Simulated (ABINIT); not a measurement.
# NbAgO3 (Pm-3m): G0W0 with ABINIT, start to end, part 3 of 3

Wanted: ground state, empty states, screening and self-energy for NbAgO3 (Pm-3m).

ABINIT 10.8.3; LDA and many-body steps on it, plane waves. Known limits of the many-body steps: not at the basis limit; d shell near the gap, gap tends to lie low; no spin-orbit coupling; coarse k mesh.

So far. Step 4 (Empty states on the mesh, 2×2×2 mesh, 74 bands): On this mesh the gap is 1.309 eV. Step 5 (Screening, 2×2×2 mesh, 68 bands, screening to 106.1 eV): Local fields lower ε∞ by 5 %. On a Γ-centred mesh this coarse the value itself is usually too large, while a short band sum pulls it down.

### 6. Self-energy, 2×2×2 mesh, 68 bands, screening to 106.1 eV

The self-energy is evaluated for the states that the input lists, and the levels follow from it, in one-shot runs by the linearised quasiparticle equation.

This step: G0W0 on LDA, plane waves, norm-conserving pseudopotentials.

run.abi

```
acell 3*1.0 Angstrom
rprim 
  4.023986000000 0.000000000000 0.000000000000
  0.000000000000 4.023986000000 0.000000000000
  0.000000000000 0.000000000000 4.023986000000
ntypat 3
znucl 41 47 8
natom 5
typat 1 2 3 3 3
xred 
  0.000000000000 0.000000000000 0.000000000000
  0.500000000000 0.500000000000 0.500000000000
  0.500000000000 0.000000000000 0.000000000000
  0.000000000000 0.500000000000 0.000000000000
  0.000000000000 0.000000000000 0.500000000000
pp_dirpath "pseudos"
pseudos "Nb.upf, Ag.upf, O.upf"
ecut 39
ngkpt 2 2 2
nshiftk 1
shiftk 0 0 0
kptopt 1
chksymbreak 0
istwfk *1
occopt 1
irdwfk 1
optdriver 4
nband 68
gwcalctyp 0
ecutsigx 39
symsigma 1
nkptgw 3
kptgw 
  0.5000000000 0.5000000000 0.0000000000
  0.5000000000 0.0000000000 0.0000000000
  0.0000000000 0.0000000000 0.0000000000
bdgw 
  23 27
  24 28
  23 28
ecuteps 3.9
irdscr 1
ppmodel 1
indata_prefix "in"
outdata_prefix "out"
tmpdata_prefix "tmp"
```

The run is started by

```sh
$ OMP_NUM_THREADS=1 mpirun -n 4 abinit run.abi > log
```

Numbers of over 12 decimals in the logs are rounded to 6 here.

Log:

```text
.Version 10.8.3 of ABINIT. v10.8.2 released Aug 2026.

 Symmetries : space group Pm -3 m (#221); Bravais cP (primitive cubic)
[... echo of the input left out ...]
== DATASET  1 ==================================================================
-   mpi_nproc: 4, omp_nthreads: 1 (-1 if OMP is not activated)

--- !DatasetInfo
iteration_state: {dtset: 1, }
dimensions: {natom: 5, nkpt: 4, mband: 68, nsppol: 1, nspinor: 1, nspden: 1, mpw: 5137, }
cutoff_energies: {ecut:  39.0, pawecutdg:  -1.0, }
electrons: {nelect:   5.00000000E+01, charge:   0.00000000E+00, occopt:   1.00000000E+00, tsmear:   1.00000000E-02, }

 SIGMA: Calculation of the GW corrections

 Based on a program developped by R.W. Godby, V. Olevano, G. Onida, and L. Reining.
 Incorporated in ABINIT by V. Olevano, G.-M. Rignanese, and M. Torrent.
.Using double precision arithmetic ; gwpc =  8

[... cell and pseudopotentials left out ...]
--------------------------------------------------------------------------------

 ==== K-mesh for the wavefunctions ====
 Number of points in the irreducible wedge :     4
[... list of points left out ...]
 Together with 48 symmetry operations and time-reversal symmetry
 yields     8 points in the full Brillouin Zone.

 ==== Q-mesh for screening function ====
 Number of points in the irreducible wedge :     4
[... list of points left out ...]
 Together with 48 symmetry operations and time-reversal symmetry
 yields     8 points in the full Brillouin Zone.

 vcoul_init : cutoff-mode = AUXILIARY_FUNCTION
 q-points for optical limit:   1
     1)      0.000010    0.000020    0.000030
 setmesh: FFT mesh size selected  =    45x   45x   45
          total number of points  =        91125

 Number of electrons calculated from density =   50.0000; Expected =   50.0000
 average of density, n =  0.113711
 r_s =    1.2805
 omega_plasma =   32.5280 [eV]

 === KS Band Gaps ===
  >>>> For spin  1
   Minimum direct gap =   1.5134 [eV], located at k-point      :   0.5000  0.0000  0.0000
   Fundamental gap    =   1.3087 [eV], Top of valence bands at :   0.5000  0.5000  0.0000
                                       Bottom of conduction at :   0.5000  0.0000  0.0000
 SIGMA fundamental parameters:
 PLASMON POLE MODEL  1
 number of plane-waves for SigmaX                 5137
 number of plane-waves for SigmaC and W            171
 number of plane-waves for wavefunctions          5137
 number of bands                                    68
 number of independent spin polarizations            1
 number of spinorial components                      1
 number of k-points in IBZ                           4
 number of q-points in IBZ                           4
 number of symmetry operations                      48
 number of k-points in BZ                            8
 number of q-points in BZ                            8
 number of frequencies for dSigma/dE                 9
 frequency step for dSigma/dE [eV]                0.25
 number of omega for Sigma on real axis              0
 max omega for Sigma on real axis  [eV]           0.00
 zcut for avoiding poles [eV]                     0.10

 EPSILON^-1 parameters (SCR file):
 dimension of the eps^-1 matrix on file            171
 dimension of the eps^-1 matrix used               171
 number of plane-waves for wavefunctions          5137
 number of bands                                    68
 number of q-points in IBZ                           4
 number of frequencies                               2
 number of real frequencies                          1
 number of imag frequencies                          1

 matrix elements of self-energy operator (all in [eV])

 Perturbative Calculation

--- !SelfEnergy_ee
iteration_state: {dtset: 1, }
kpoint     : [   0.500,    0.500,    0.000, ]
spin       : 1
KS_gap     :    3.797
QP_gap     :    5.036
Delta_QP_KS:    1.239
data: !SigmaeeData |
     Band     E0 <VxcDFT>   SigX SigC(E0)      Z dSigC/dE  Sig(E)    E-E0       E
       23   5.202 -23.628 -29.334   5.621   0.787  -0.270 -23.695  -0.067   5.135
       24   5.202 -23.628 -29.334   5.621   0.787  -0.270 -23.695  -0.067   5.135
       25   5.828 -21.234 -26.089   5.430   0.765  -0.307 -20.794   0.441   6.268
       26   9.625 -18.661 -12.514  -3.999   0.781  -0.280 -16.982   1.679  11.304
       27   9.625 -18.661 -12.514  -3.999   0.781  -0.280 -16.982   1.679  11.304

--- !SelfEnergy_ee
iteration_state: {dtset: 1, }
kpoint     : [   0.500,    0.000,    0.000, ]
spin       : 1
KS_gap     :    1.513
QP_gap     :    2.929
Delta_QP_KS:    1.415
data: !SigmaeeData |
     Band     E0 <VxcDFT>   SigX SigC(E0)      Z dSigC/dE  Sig(E)    E-E0       E
       24   5.623 -22.855 -28.360   5.683   0.777  -0.286 -22.717   0.138   5.761
       25   5.623 -22.855 -28.360   5.683   0.777  -0.286 -22.717   0.138   5.761
       26   7.136 -16.038  -9.802  -4.316   0.809  -0.236 -14.485   1.553   8.690
       27   9.593 -18.628 -12.538  -3.954   0.782  -0.279 -16.958   1.670  11.263
       28   9.593 -18.628 -12.538  -3.954   0.782  -0.279 -16.958   1.670  11.263

--- !SelfEnergy_ee
iteration_state: {dtset: 1, }
kpoint     : [   0.000,    0.000,    0.000, ]
spin       : 1
KS_gap     :    2.559
QP_gap     :    3.645
Delta_QP_KS:    1.086
data: !SigmaeeData |
     Band     E0 <VxcDFT>   SigX SigC(E0)      Z dSigC/dE  Sig(E)    E-E0       E
       23   4.728 -20.178 -25.329   5.684   0.764  -0.309 -19.771   0.407   5.135
       24   4.728 -20.178 -25.329   5.684   0.764  -0.309 -19.771   0.407   5.135
       25   4.728 -20.178 -25.329   5.684   0.764  -0.309 -19.771   0.407   5.135
       26   7.287 -16.852 -10.956  -4.047   0.808  -0.238 -15.359   1.494   8.781
       27   7.287 -16.852 -10.956  -4.047   0.808  -0.238 -15.359   1.494   8.781
       28   7.287 -16.852 -10.956  -4.047   0.808  -0.238 -15.359   1.494   8.781

== END DATASET(S) ==============================================================
================================================================================

 -outvars: echo values of variables after computation  --------
           etotal      0.0000000000E+00
            nband          68
             nkpt           4
          spgroup         221
 [... the other variables as echoed above ...]

 Calculation completed.
```

Elapsed: 11 s, on 4 MPI ranks of Arm Neoverse N1, shared host; peak memory 0.73 GiB.

This step gave:

```
G0W0 gap on the points computed              : 2.422 eV
starting gap on the mesh                     : 1.309 eV
k of the valence top                         : 0.5, 0.5, 0
k of the conduction bottom                   : 0.5, 0, 0
Z at the valence top                         : 0.765
Z at the conduction bottom                   : 0.809
least direct G0W0 gap on the computed points : 2.929 eV
```

The gap on the mesh goes from 1.31 eV to 2.42 eV, a correction of +1.11 eV.

Limits: finite bands, cutoff and mesh; d shell near the gap, gap tends to lie low; no spin-orbit coupling; coarse k mesh. v1 is the top filled band, c1 the lowest empty one. The levels before and after the correction (eV, zero at the valence-band top of each column):

```
           conduction bottom  valence top
Kohn-Sham               1.31         0.00
     G0W0               2.42         0.00
```

```
                       level  energy (eV)
Kohn-Sham  (0.5 0.5 0) v3-v2       -0.625
Kohn-Sham     (0.5 0.5 0) v1        0.000
Kohn-Sham  (0.5 0.5 0) c1-c2        3.797
Kohn-Sham    (0.5 0 0) v2-v1       -0.205
Kohn-Sham       (0.5 0 0) c1        1.309
Kohn-Sham    (0.5 0 0) c2-c3        3.766
     G0W0  (0.5 0.5 0) v3-v2       -1.133
     G0W0     (0.5 0.5 0) v1        0.000
     G0W0  (0.5 0.5 0) c1-c2        5.036
     G0W0    (0.5 0 0) v2-v1       -0.507
     G0W0       (0.5 0 0) c1        2.422
     G0W0    (0.5 0 0) c2-c3        4.995
```

### 7. Where the time went

Times are wall times on 4 MPI ranks of Arm Neoverse N1, shared host, good to a factor of about two.

```
                          step  time  share  memory (GiB)
                  ground state  76 s   36 %          0.35
bands along the symmetry lines  90 s   43 %          0.39
      empty states on the mesh  19 s    9 %           0.3
                     screening  14 s    7 %          0.63
                   self-energy  11 s    5 %          0.73
```

### 8. Results

| Item | Value |
| --- | --- |
| LDA gap | 1.31 eV, indirect |
| G0W0 gap on the mesh | 2.42 eV |
| GW settings | 2×2×2 mesh, 68 bands, screening to 106.1 eV, Godby-Needs plasmon pole |
| known limits | not at the basis limit; d shell near the gap, gap tends to lie low; no spin-orbit coupling; coarse k mesh |

What this shows: G0W0 moves the gap on the mesh from 1.31 eV to 2.42 eV (+1.11 eV), with Z of 0.77 and 0.81 at the edges. Local fields lower the RPA ε∞ on this mesh from 19.04 to 18.12; a Γ-centred mesh this coarse tends to raise both, most where the direct gap is narrow, while a short band sum lowers them. Only 3 of the mesh's irreducible points were corrected, so a valley elsewhere could overtake. Bands and cutoff are finite, so the gap is not at the basis limit. The miss can reach some tenths of an eV and take either sign; the mesh is an error of its own. In the G0W0 run levels were corrected at 3 k points alone, so a gap called «on the mesh» is the least over those, and an edge elsewhere would be missed. The 2×2×2 mesh is coarse for this cell, which bears on the long-range parts of exchange and screening. This is the ideal cubic cell; many perovskites, halides above all, are cubic only on average, and local tilts or off-centring can widen the gap. A d shell, filled or nearly so, lies near the gap. One-shot GW converges very slowly in bands there, not always from below, and on a semilocal start the gap tends to come out low; starts rich in exact exchange can overshoot instead. The many-body steps are scalar-relativistic: spin-orbit coupling is not in them.

[Paths, hosts, dates, memory and timing lines, banners, echoed tables and standing remarks are left out of the program output.]

[Logs are printed without paths, hosts, clocks, repeated set-up lines and the standing remarks that a program may print on its own settings, such as how far it seeks lower states.]

[Runs of the session that timed out or met a known fault of the program may be left out.]

[Hosts, paths, dates, database ids (printed as entryN), source tags and the programs' standing remarks are cut or masked in the printed files.]

[G0W0 gaps are taken among the corrected bands and points alone; a level outside them can change the order at an edge.]

[Where the unnamed code stands beside ABINIT at settings called matched, ABINIT's density can come from a denser mesh and the files from another edition; pairs whose starting gaps differed by over 0.03 eV were left out, so agreement reads better than it is.]
